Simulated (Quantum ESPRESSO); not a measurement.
The O K edge of atom 2 in NdO (Fm-3m), with 6 Nd at 2.53 Å (octahedral, site symmetry m-3m), was computed in 2 ways: excited-electron core hole (neutral cell) and no core hole. Program and functional: Quantum ESPRESSO XSpectra, LDA, without spin-orbit coupling, Lorentzian half width 0.3 eV up to 4 eV, rising linearly to 2.5 eV at 25 eV; cells of 2 and 12 atoms (the run without a hole in the smaller).

Each run is counted from its own lowest empty level or Fermi level and scaled to a mean of 1 over its first 20 eV.

```csv
E (eV),run 1,run 2
-2.00,0.06,0.07
-1.25,0.10,0.12
-0.50,0.22,0.29
0.25,0.85,1.33
1.00,1.33,1.52
1.75,1.40,1.97
2.50,1.78,1.21
3.25,1.20,1.25
4.00,1.49,1.34
4.75,1.27,1.30
5.50,1.47,1.69
6.25,2.06,1.41
7.00,1.39,0.82
7.75,0.93,0.69
8.50,0.88,0.73
9.25,0.86,0.67
10.00,0.73,0.59
10.75,0.59,0.54
11.50,0.56,0.54
12.25,0.54,0.54
13.00,0.49,0.52
13.75,0.47,0.54
14.50,0.49,0.63
15.25,0.58,0.78
16.00,0.70,0.96
16.75,0.82,1.10
17.50,0.93,1.18
18.25,1.04,1.19
19.00,1.10,1.10
19.75,1.05,0.95
20.50,0.93,0.81
21.25,0.82,0.71
22.00,0.73,0.64
22.75,0.65,0.58
23.50,0.58,0.53
24.25,0.53,0.50
25.00,0.49,0.49
25.75,0.47,0.48
26.50,0.46,0.49
27.25,0.46,0.51
28.00,0.47,0.53
28.75,0.49,0.57
29.50,0.52,0.60
30.25,0.54,0.62
31.00,0.56,0.64
31.75,0.57,0.64
```

Question: Which run is which?

Run 1: no core hole (area from −2 to 6 eV 8.6, main maxima 1.2 eV (1.48), 2.4 eV (1.80), 3.9 eV (1.50) and 6.3 eV (2.08)). Run 2: excited-electron core hole (neutral cell) (area from −2 to 6 eV 9.2, main maxima 0.8 eV (1.56), 1.9 eV (1.98), 3.6 eV (1.43) and 5.8 eV (1.74)). With each curve scaled to its own mean, the area from −2 to 6 eV with the hole is 9.2 against 8.6, and the centre of weight from −1 to 20 eV moves by +0.2 eV (first and strongest maxima below 20 eV: 1.2 eV (1.48), 2.4 eV (1.80), 3.9 eV (1.50) and 6.3 eV (2.08) without the hole, 0.8 eV (1.56), 1.9 eV (1.98) and 5.8 eV (1.74) with it); the shape changes all the same, by 24 % r.m.s.

Wall times in the study that this comes from, which may hold more runs than are used here (LDA, NdO, cutoff 50 Ry), on shared hosts:

| program | run | atoms | k-mesh | core hole | hardware | wall time |
| --- | --- | --- | --- | --- | --- | --- |
| Quantum ESPRESSO's pw.x | SCF | 2 | 9×9×9 | – | 4 MPI ranks of Intel Xeon Platinum 8488C (Sapphire Rapids) | 4 s |
| Quantum ESPRESSO's xspectra.x | a stored spectrum broadened anew | 2 | 10×10×10 | – | 1 thread of Intel Xeon Platinum 8488C (Sapphire Rapids) | 7.9 s |
| Quantum ESPRESSO's pw.x | SCF | 12 | 5×5×5 | XCH | 4 MPI ranks of Intel Xeon Platinum 8488C (Sapphire Rapids) | 2.1 min |
| Quantum ESPRESSO's xspectra.x | a stored spectrum broadened anew | 12 | 5×6×6 | XCH | 1 thread of Intel Xeon Platinum 8488C (Sapphire Rapids) | 5.1 s |

Each time is that of one step. Some steps read the files of earlier runs, which need not all be listed here.

[Banner, clock and machine lines of the logs are left out without a mark of their own.]

[Logs are printed without paths, hosts, clocks, repeated set-up lines and the standing remarks that a program may print on its own settings, such as how far it seeks lower states.]

[Hosts, paths, dates, database ids (printed as entryN), source tags and the programs' standing remarks are cut or masked in the printed files.]

[Lists of maxima count a maximum above −3 eV only where it reaches 4 % of the highest in the window and stands out from its surroundings by 2 % of it (1.5 % where it reaches 55 %); shoulders and weaker maxima are passed over, and of the rest the first, up to two pre-edge ones and the few strongest are named.]

[This study's Quantum ESPRESSO runs used version 7.5.]
